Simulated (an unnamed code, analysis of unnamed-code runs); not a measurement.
## Migration in CsCaF3 (Pm-3m): V_F hop (4.5 Å), charge +1

Wanted: path and barrier of a jump of F in CsCaF3 (Pm-3m) at charge +1. The case: V_F hop (4.5 Å), in a cell of 60 host atoms with 1 F taken out.

Method: plane-wave PAW DFT, PBEsol; nudged elastic band between two relaxed defect structures at fixed charge in a uniform background, in the unnamed code.

### Step 1. The structure

The cell holds 59 atoms: 12 Cs, 12 Ca and 35 F. Cell: a = 10.048 Å, b = 12.710 Å, c = 8.987 Å, α = 90.0°, β = 90.0°, γ = 108.4°. It derives from CsCaF3 (space group Pm-3m). Nearest the centre at fractional (0.667, 0.667, 0.250): F38 at 2.25 Å, Cs33 at 2.25 Å, Cs47 at 2.25 Å, F41 at 2.25 Å, F39 at 2.25 Å, Ca6 at 3.18 Å, Ca35 at 3.18 Å, Ca36 at 3.18 Å. The cell carries charge +1.

The cell's shortest repeat is 9.0 Å.

### Step 2. Relaxation of the start point, charge +1

The ends come first: from an unrelaxed start the top is counted from too high an energy, and the barrier comes out too low. Small random displacements break the symmetry of the ideal sites, so that the defect can distort if it gains by it. The charge of +1 is set by the electron count, and a uniform background keeps the cell neutral.

qp1.start/input.yaml

```yaml
crystal:
  lattice:
    - [8.98746481, 4.4937324, 0.0]
    - [-8.98746481, 8.98746481, 0.0]
    - [0.0, 0.0, 8.98746481]
  atoms:
    - { symbol: Cs, position: [0.0, 0.0, 0.0] }
    - { symbol: Cs, position: [0.33333333, 0.33333333, 0.0] }
    - { symbol: Cs, position: [0.66666667, 0.16666667, 0.0] }
    - { symbol: Ca, position: [0.0, 0.25, 0.25] }
    - { symbol: Ca, position: [0.33333333, 0.08333333, 0.25] }
    - { symbol: Ca, position: [0.66666667, 0.41666667, 0.25] }
    - { symbol: F, position: [0.16666667, 0.16666667, 0.25] }
    - { symbol: F, position: [0.5, 0.0, 0.25] }
    - { symbol: F, position: [0.83333333, 0.33333333, 0.25] }
    - { symbol: F, position: [0.16666667, 0.41666667, 0.25] }
    - { symbol: F, position: [0.5, 0.25, 0.25] }
    - { symbol: F, position: [0.83333333, 0.08333333, 0.25] }
    - { symbol: F, position: [0.0, 0.25, 0.0] }
    - { symbol: F, position: [0.33333333, 0.08333333, 0.0] }
    - { symbol: F, position: [0.66666667, 0.41666667, 0.0] }
    - { symbol: Cs, position: [0.0, 0.0, 0.5] }
    - { symbol: Cs, position: [0.33333333, 0.33333333, 0.5] }
    - { symbol: Cs, position: [0.66666667, 0.16666667, 0.5] }
    - { symbol: Ca, position: [0.0, 0.25, 0.75] }
    - { symbol: Ca, position: [0.33333333, 0.08333333, 0.75] }
    - { symbol: Ca, position: [0.66666667, 0.41666667, 0.75] }
    - { symbol: F, position: [0.16666667, 0.16666667, 0.75] }
    - { symbol: F, position: [0.5, 0.0, 0.75] }
    - { symbol: F, position: [0.83333333, 0.33333333, 0.75] }
    - { symbol: F, position: [0.16666667, 0.41666667, 0.75] }
    - { symbol: F, position: [0.5, 0.25, 0.75] }
    - { symbol: F, position: [0.83333333, 0.08333333, 0.75] }
    - { symbol: F, position: [0.0, 0.25, 0.5] }
    - { symbol: F, position: [0.33333333, 0.08333333, 0.5] }
    - { symbol: F, position: [0.66666667, 0.41666667, 0.5] }
    - { symbol: Cs, position: [0.0, 0.5, 0.0] }
    - { symbol: Cs, position: [0.33333333, 0.83333333, 0.0] }
    - { symbol: Cs, position: [0.66666667, 0.66666667, 0.0] }
    - { symbol: Ca, position: [0.0, 0.75, 0.25] }
    - { symbol: Ca, position: [0.33333333, 0.58333333, 0.25] }
    - { symbol: Ca, position: [0.66666667, 0.91666667, 0.25] }
    - { symbol: F, position: [0.16666667, 0.66666667, 0.25] }
    - { symbol: F, position: [0.5, 0.5, 0.25] }
    - { symbol: F, position: [0.83333333, 0.83333333, 0.25] }
    - { symbol: F, position: [0.16666667, 0.91666667, 0.25] }
    - { symbol: F, position: [0.5, 0.75, 0.25] }
    - { symbol: F, position: [0.0, 0.75, 0.0] }
    - { symbol: F, position: [0.33333333, 0.58333333, 0.0] }
    - { symbol: F, position: [0.66666667, 0.91666667, 0.0] }
    - { symbol: Cs, position: [0.0, 0.5, 0.5] }
    - { symbol: Cs, position: [0.33333333, 0.83333333, 0.5] }
    - { symbol: Cs, position: [0.66666667, 0.66666667, 0.5] }
    - { symbol: Ca, position: [0.0, 0.75, 0.75] }
    - { symbol: Ca, position: [0.33333333, 0.58333333, 0.75] }
    - { symbol: Ca, position: [0.66666667, 0.91666667, 0.75] }
    - { symbol: F, position: [0.16666667, 0.66666667, 0.75] }
    - { symbol: F, position: [0.5, 0.5, 0.75] }
    - { symbol: F, position: [0.83333333, 0.83333333, 0.75] }
    - { symbol: F, position: [0.16666667, 0.91666667, 0.75] }
    - { symbol: F, position: [0.5, 0.75, 0.75] }
    - { symbol: F, position: [0.83333333, 0.58333333, 0.75] }
    - { symbol: F, position: [0.0, 0.75, 0.5] }
    - { symbol: F, position: [0.33333333, 0.58333333, 0.5] }
    - { symbol: F, position: [0.66666667, 0.91666667, 0.5] }
total_charge: 1
basis:
  ecutwfc: 420
  xc_grid: 2
hamiltonian:
  xc: pbesol
kpoints:
  mp_grid: { grid: [1, 1, 1], shift: [0.25, 0.25, 0.25] }
scf:
  occupations: { method: fixed }
  max_iter: 150
output:
  forces: true
relax:
  f_tol: 0.02
  max_steps: 70
  random_displacement: { amplitude: 0.03, seed: 8867 }
```

On the command line:

```
> dft run input.yaml --threads 32 --pin off --max-ram 84787MiB --backend cuda --events-out ev --progress --plain --runs-dir out --max-vram 78GiB
```

Numbers of over 12 decimals in the logs are rounded to 6 here.

The program printed:

```text
[... repeated set-up lines and file paths are left out, and long positions are rounded to six places ...]
The last accepted step is kept in <dir> (removed where the run ends without a failure and the disk answers)
Engine: dft, aarch64-unknown-linux-gnu
Pseudopotentials: kind: paw
Pseudopotential: Cs, paw, valence charge 9, recommended cutoff 420 eV (normal), Cs.paw
Pseudopotential: Ca, paw, valence charge 10, recommended cutoff 420 eV (normal), Ca.paw
Pseudopotential: F, paw, valence charge 7, recommended cutoff 420 eV (normal), F.paw
Functional definition: PBEsol
  exchange = pbesol_x
  correlation = pbesol_c
[...]
Crystal: 59 atoms, lattice volume = 1088.937 Å³
Basis set: ecut = 420 eV, 21293 PW (Γ), exchange–correlation on 144×180×128 points (8 copies of the dense FFT grid, shifted against one another)
Bands: 295, of which v1, the nominal top of the filled ones, is band 236 counted from 1 (235 counted from 0)
Symmetry: 1 space group operations
k-points: 1
Non-local potential: Cs, projectors of the file, l = 0: 3, l = 1: 2, l = 2: 2, l = 3: 2
Non-local potential: Ca, projectors of the file, l = 0: 3, l = 1: 2, l = 2: 2
Non-local potential: F, projectors of the file, l = 0: 2, l = 1: 2, l = 2: 1
PAW form: soft (Blöchl's): semilocal exchange-correlation on the pseudo side does not see the compensation charge
PAW frozen core: Cs, regenerated for the run's functional, and the local potential with it (the file was generated under x = pbe(κ = 0.804, μ = 0.219515), c = pbe(β = 0.066725))
PAW frozen core: Ca, regenerated for the run's functional, and the local potential with it (the file was generated under x = pbe(κ = 0.804, μ = 0.219515), c = pbe(β = 0.066725))
PAW frozen core: F, regenerated for the run's functional, and the local potential with it (the file was generated under x = pbe(κ = 0.804, μ = 0.219515), c = pbe(β = 0.066725))
PAW one-centre angular grid: Cs, 194 points (default); XC on 64 Gauss nodes
PAW one-centre angular grid: Ca, 110 points (default); XC on 64 Gauss nodes
PAW one-centre angular grid: F, 110 points (default); XC on 64 Gauss nodes
Initial density: superposition of atomic densities (neutral atoms scaled as one to the charged cell's electrons: chi_scale 0, normalization atom), corrected by the library's trained network
Initial wavefunctions: pseudopotential atomic-orbital guess
[...]
Functional: x = pbesol(κ = 0.804, μ = 0.123457), c = pbesol(β = 0.046)
SCF iter   1: F=—  HF=-116682.029276 eV  |F-HF|=—  |Δ(HF+E_count)|=         —  Δρ=6.30e-3  dr2=7.79e-1  ethr=1.77e-3  ⟨swp⟩=7.0  Hψ=873  notcnv=0  defer=57
preconditioner: auto → Resta (q_TF=auto, 2.373 Å⁻¹)  ε∞=3.0  [insulator: Δε(μ)=4.995 eV  Ē_g=16.936 eV  n_scr=240 (ndim 8)  ℏωp=23.8 eV  f_vac=0.022  ε∞_Penn≈3.0]
SCF iter   2: F=—  HF=-116681.867605 eV  |F-HF|=—  |Δ(HF+E_count)|=   1.62e-1  Δρ=2.23e-3  dr2=2.34e-1  ethr=1.65e-4  ⟨swp⟩=3.0  Hψ=505  notcnv=0  defer=57
[...]
SCF iter   7: F=-116681.836673 eV  HF=-116681.836671 eV  |F-HF|=1.99e-6  |Δ(HF+E_count)|=   1.77e-5  Δρ=3.17e-5  dr2=8.10e-6  ethr=2.12e-9  ⟨swp⟩=3.0  Hψ=1004  notcnv=0
SCF 1 converged in 7 iterations: F = -116681.836673 eV  dr2 = 8.10e-6
  greatest PAW one-centre occupation: 0.996 electrons in one spin orbital (limit 2), on the Ca atom at site 48 (counted from 0), in its partial waves of l = 0
relax step   1: F+E_penalty+E_count = -116681.83667287 eV  Δ(F+E_penalty+E_count) = +0.000e0 eV  max|allowed force component| = 1.983e0 eV/Å  Δτ_max = 0.0000 Å  (7 SCF iters, dr2 threshold 1.00e-5 eV, accepted)
[... the SCF cycles and remarks between the steps are left out from here to the last step ...]
relax step   2: F+E_penalty+E_count = -116682.59528872 eV  Δ(F+E_penalty+E_count) = -7.586e-1 eV  max|allowed force component| = 3.198e-1 eV/Å  Δτ_max = 0.1968 Å  (6 SCF iters, dr2 threshold 1.00e-4 eV, accepted)
relax step   3: F+E_penalty+E_count = -116682.69583353 eV  Δ(F+E_penalty+E_count) = -1.005e-1 eV  max|allowed force component| = 1.109e-1 eV/Å  Δτ_max = 0.0736 Å  (6 SCF iters, dr2 threshold 6.39e-6 eV, accepted)
relax step   4: F+E_penalty+E_count = -116682.70698615 eV  Δ(F+E_penalty+E_count) = -1.115e-2 eV  max|allowed force component| = 4.470e-2 eV/Å  Δτ_max = 0.0950 Å  (7 SCF iters, dr2 threshold 7.69e-7 eV, accepted)
[...]
SCF 5 converged in 6 iterations: F = -116682.709124 eV  dr2 = 9.67e-8
relax step   5: F+E_penalty+E_count = -116682.70912433 eV  Δ(F+E_penalty+E_count) = -2.138e-3 eV  max|allowed force component| = 5.596e-3 eV/Å  Δτ_max = 0.0314 Å  (6 SCF iters, accepted)
SCF converged after 6 iterations
[...]
- { symbol: Cs, position: [0.666530, 0.163325, -0.003214] }
    - { symbol: Ca, position: [-1.7218909392519022e-5, 0.250970, 0.249899] }
    - { symbol: Ca, position: [0.333199, 0.083231, 0.249898] }
    - { symbol: Ca, position: [0.654247, 0.404878, 0.249893] }
    - { symbol: F, position: [0.165096, 0.165775, 0.249886] }
    - { symbol: F, position: [0.501299, 0.000680, 0.249924] }
    - { symbol: F, position: [0.841021, 0.347273, 0.249924] }
    - { symbol: F, position: [0.173427, 0.414114, 0.249883] }
    - { symbol: F, position: [0.496919, 0.247859, 0.249892] }
    - { symbol: F, position: [0.833178, 0.083211, 0.249875] }
    - { symbol: F, position: [-0.001272, 0.249999, -8.989120979109607e-5] }
    - { symbol: F, position: [0.333233, 0.083240, -0.000160] }
    - { symbol: F, position: [0.676600, 0.426840, 0.005125] }
    - { symbol: Cs, position: [-0.000153, 0.003123, 0.503004] }
    - { symbol: Cs, position: [0.329490, 0.332037, 0.503429] }
    - { symbol: Cs, position: [0.666526, 0.163319, 0.502997] }
    - { symbol: Ca, position: [-0.001229, 0.249336, 0.749903] }
    - { symbol: Ca, position: [0.333210, 0.083231, 0.749902] }
    - { symbol: Ca, position: [0.667731, 0.417848, 0.749898] }
    - { symbol: F, position: [0.166040, 0.166595, 0.749920] }
    - { symbol: F, position: [0.500367, -0.000151, 0.749905] }
    - { symbol: F, position: [0.832359, 0.332916, 0.749882] }
    - { symbol: F, position: [0.165842, 0.416481, 0.749904] }
    - { symbol: F, position: [0.500997, 0.251052, 0.749901] }
    - { symbol: F, position: [0.833195, 0.083210, 0.749914] }
    - { symbol: F, position: [-0.001233, 0.249994, 0.499898] }
    - { symbol: F, position: [0.333224, 0.083252, 0.499960] }
    - { symbol: F, position: [0.676543, 0.426843, 0.494669] }
    - { symbol: Cs, position: [0.005873, 0.496944, -0.008733] }
    - { symbol: Cs, position: [0.336897, 0.834407, -0.003638] }
    - { symbol: Cs, position: [0.660511, 0.669499, -0.008708] }
    - { symbol: Ca, position: [0.012142, 0.761587, 0.249895] }
    - { symbol: Ca, position: [0.333164, 0.583213, 0.249893] }
    - { symbol: Ca, position: [0.666377, 0.915450, 0.249904] }
    - { symbol: F, position: [0.150487, 0.655690, 0.249880] }
    - { symbol: F, position: [0.515855, 0.510741, 0.249903] }
    - { symbol: F, position: [0.825332, 0.819145, 0.249926] }
    - { symbol: F, position: [0.169451, 0.918617, 0.249902] }
    - { symbol: F, position: [0.492914, 0.752312, 0.249909] }
    - { symbol: F, position: [-0.010129, 0.739681, 0.005119] }
    - { symbol: F, position: [0.333176, 0.583211, 1.0945557095684677e-5] }
    - { symbol: F, position: [0.667610, 0.916410, -8.51599305072995e-5] }
    - { symbol: Cs, position: [0.005826, 0.496914, 0.508528] }
    - { symbol: Cs, position: [0.336888, 0.834407, 0.503430] }
    - { symbol: Cs, position: [0.660515, 0.669502, 0.508532] }
    - { symbol: Ca, position: [-0.001324, 0.748610, 0.749897] }
    - { symbol: Ca, position: [0.333179, 0.583214, 0.749897] }
    - { symbol: Ca, position: [0.667613, 0.917087, 0.749908] }
    - { symbol: F, position: [0.166982, 0.667045, 0.749898] }
    - { symbol: F, position: [0.499409, 0.499403, 0.749908] }
    - { symbol: F, position: [0.834036, 0.833527, 0.749908] }
    - { symbol: F, position: [0.165426, 0.915405, 0.749891] }
    - { symbol: F, position: [0.500537, 0.749939, 0.749901] }
    - { symbol: F, position: [0.833209, 0.583224, 0.749912] }
    - { symbol: F, position: [-0.010137, 0.739646, 0.494672] }
    - { symbol: F, position: [0.333156, 0.583200, 0.499779] }
    - { symbol: F, position: [0.667617, 0.916414, 0.499899] }
```

Elapsed: 2.7 s, on 1 × NVIDIA GB200 with 32 threads of Arm Neoverse V2, shared host; peak memory 1.4 GiB.

The steps of the relaxation:

```
step  energy less that of the first step (eV)  largest force component (eV/Å)
   1                                   0.0000                          1.9825
   2                                  -0.7586                          0.3198
   3                                  -0.8592                          0.1109
   4                                  -0.8703                          0.0447
   5                                  -0.8725                          0.0056
```

The atoms that moved most (Å, from the sites as typed, ahead of the random displacement):

```
atom      dx      dy      dz  length
 F37  -0.046  -0.170   0.000   0.176
 F38   0.046   0.169   0.000   0.176
 F39   0.056  -0.162   0.000   0.171
  F9  -0.056   0.161   0.000   0.171
Ca34   0.005   0.160   0.000   0.160
 Ca6  -0.005  -0.160   0.000   0.160
 F15  -0.002   0.138   0.047   0.146
 F30  -0.002   0.137  -0.047   0.145
```

Neighbours of F41 at the end:

```
atom  distance (Å)
Ca35         2.239
Ca36         2.248
Cs46         3.126
Cs32         3.126
  F8         3.131
 F38         3.151
 F58         3.171
 F43         3.171
 F39         3.176
 F44         3.188
 F59         3.188
```

Read from the output:

```
free energy                                                                                       : -116682.7091 eV
r.m.s. move of the farther half of the atoms                                                      : 0.02144 Å
largest move from the ideal geometry of this structure, a common shift of the far atoms taken out : 0.1810 Å
```

The relaxation gained 0.872 eV and ended with a largest force component of 0.0056 eV/Å.

### Step 3. Relaxation of the end point, charge +1

The end point is relaxed in the same cell and settings, so that the two energies compare. Atoms more than 3.2 Å from the middle of the hop start where the first relaxation left them, the nearer ones on or close to their ideal places, with small random displacements.

qp1.end/input.yaml

```yaml
crystal:
  lattice:
    - [8.98746481, 4.4937324, 0.0]
    - [-8.98746481, 8.98746481, 0.0]
    - [0.0, 0.0, 8.98746481]
  atoms:
    - { symbol: Cs, position: [-1.861e-05, 0.00311099, -0.00312202] }
    - { symbol: Cs, position: [0.32959284, 0.33201418, -0.00353217] }
[... 3 atom lines left out ...]
    - { symbol: Ca, position: [0.66666667, 0.41666667, 0.25] }
[... 8 atom lines left out ...]
    - { symbol: F, position: [0.67671393, 0.42681914, 0.00522512] }
[... 14 atom lines left out ...]
    - { symbol: F, position: [0.6766569, 0.42682242, 0.49476916] }
[... 2 atom lines left out ...]
    - { symbol: Cs, position: [0.66666667, 0.66666667, 0.0] }
    - { symbol: Ca, position: [0.0, 0.75, 0.25] }
    - { symbol: Ca, position: [0.33333333, 0.58333333, 0.25] }
    - { symbol: Ca, position: [0.66666667, 0.91666667, 0.25] }
[... 1 atom line left out ...]
    - { symbol: F, position: [0.5, 0.5, 0.25] }
    - { symbol: F, position: [0.83333333, 0.83333333, 0.25] }
[... 1 atom line left out ...]
    - { symbol: F, position: [0.833333, 0.583333, 0.25] }
[... 5 atom lines left out ...]
    - { symbol: Cs, position: [0.66666667, 0.66666667, 0.5] }
[... 9 atom lines left out ...]
    - { symbol: F, position: [-0.01002239, 0.7396255, 0.49477232] }
[... 1 atom line left out ...]
    - { symbol: F, position: [0.66773111, 0.91639291, 0.49999928] }
total_charge: 1
basis:
  ecutwfc: 420
  xc_grid: 2
hamiltonian:
  xc: pbesol
kpoints:
  mp_grid: { grid: [1, 1, 1], shift: [0.25, 0.25, 0.25] }
scf:
  occupations: { method: fixed }
  max_iter: 150
output:
  forces: true
relax:
  f_tol: 0.02
  max_steps: 70
  random_displacement: { amplitude: 0.01, seed: 8867 }
```

The program printed:

```text
[...]
Crystal: 59 atoms, lattice volume = 1088.937 Å³
Basis set: ecut = 420 eV, 21293 PW (Γ), exchange–correlation on 144×180×128 points (8 copies of the dense FFT grid, shifted against one another)
Bands: 295, of which v1, the nominal top of the filled ones, is band 236 counted from 1 (235 counted from 0)
Symmetry: 1 space group operations
k-points: 1
[...]
SCF iter   1: F=—  HF=-116681.879391 eV  |F-HF|=—  |Δ(HF+E_count)|=         —  Δρ=6.28e-3  dr2=7.78e-1  ethr=1.77e-3  ⟨swp⟩=8.0  Hψ=876  notcnv=0  defer=56
[...]
SCF iter   2: F=—  HF=-116681.717798 eV  |F-HF|=—  |Δ(HF+E_count)|=   1.62e-1  Δρ=2.22e-3  dr2=2.33e-1  ethr=1.65e-4  ⟨swp⟩=3.0  Hψ=507  notcnv=0  defer=57
[...]
SCF iter   7: F=-116681.686633 eV  HF=-116681.686630 eV  |F-HF|=3.12e-6  |Δ(HF+E_count)|=   1.89e-5  Δρ=3.14e-5  dr2=8.03e-6  ethr=2.12e-9  ⟨swp⟩=3.0  Hψ=1004  notcnv=0
[...]
- { symbol: Ca, position: [0.000121, 0.249785, 0.749969] }
    - { symbol: Ca, position: [0.334602, 0.083693, 0.749963] }
    - { symbol: Ca, position: [0.665632, 0.415864, 0.749967] }
[...]
- { symbol: Cs, position: [-0.003652, 0.498510, -0.003577] }
    - { symbol: Cs, position: [0.327437, 0.836112, -0.008574] }
    - { symbol: Cs, position: [0.672798, 0.663463, -0.008573] }
    - { symbol: Ca, position: [0.000107, 0.749784, 0.249966] }
    - { symbol: Ca, position: [0.321181, 0.571485, 0.249968] }
    - { symbol: Ca, position: [0.679056, 0.928089, 0.249966] }
[...]
- { symbol: Cs, position: [-0.003657, 0.498504, 0.503513] }
    - { symbol: Cs, position: [0.327429, 0.836109, 0.508509] }
    - { symbol: Cs, position: [0.672779, 0.663451, 0.508498] }
    - { symbol: Ca, position: [0.000113, 0.749780, 0.749964] }
    - { symbol: Ca, position: [0.334641, 0.584447, 0.749970] }
    - { symbol: Ca, position: [0.665596, 0.915125, 0.749965] }
[...]
- { symbol: F, position: [0.832794, 0.583032, 0.749968] }
    - { symbol: F, position: [0.000106, 0.749779, 0.499846] }
    - { symbol: F, position: [0.343377, 0.593410, 0.494721] }
    - { symbol: F, position: [0.656857, 0.906164, 0.494720] }
[key lines of the parts left out:]
SCF converged after 6 iterations
```

It took 3.1 s on 1 × NVIDIA GB200 with 32 threads; peak memory 1.4 GiB.

The steps of the relaxation:

```
step  energy less that of the first step (eV)  largest force component (eV/Å)
   1                                   0.0000                          1.8208
   2                                  -0.8634                          0.3025
   3                                  -1.0123                          0.1579
   4                                  -1.0219                          0.0296
   5                                  -1.0222                          0.0321
   6                                  -1.0225                          0.0021
```

The atoms that moved most (Å, from the sites as typed, ahead of the random displacement):

```
atom      dx      dy      dz  length
 F37   0.094   0.338   0.000   0.351
  F9   0.052  -0.174   0.000   0.182
  F8   0.053  -0.174   0.000   0.182
 F39  -0.043  -0.169   0.000   0.174
 F38  -0.053   0.160   0.000   0.169
Ca35  -0.003  -0.161   0.000   0.161
Ca36   0.009   0.159   0.000   0.159
 F15  -0.008  -0.141  -0.047   0.149
```

Neighbours of F41 at the end:

```
atom  distance (Å)
Ca34         2.239
 Ca6         2.248
Cs31         3.129
Cs45         3.129
  F9         3.133
 F39         3.149
 F57         3.171
 F42         3.171
 F38         3.173
 F15         3.188
 F30         3.188
```

This step gave:

| Item | Value |
| --- | --- |
| free energy | -116682.7092 eV |
| r.m.s. move of the farther half of the atoms | 0.04086 Å |
| largest move from the ideal geometry of this structure, a common shift of the far atoms taken out | 0.1750 Å |

The relaxation gained 1.023 eV and ended with a largest force component of 0.0021 eV/Å. The end lies within 1 meV of the start.

(Part 1 of 3 ends here.)

[Logs are printed without paths, hosts, clocks, repeated set-up lines and the standing remarks that a program may print on its own settings, such as how far it seeks lower states.]

[Hosts, paths, dates, database ids (printed as entryN), source tags and the programs' standing remarks are cut or masked in the printed files.]
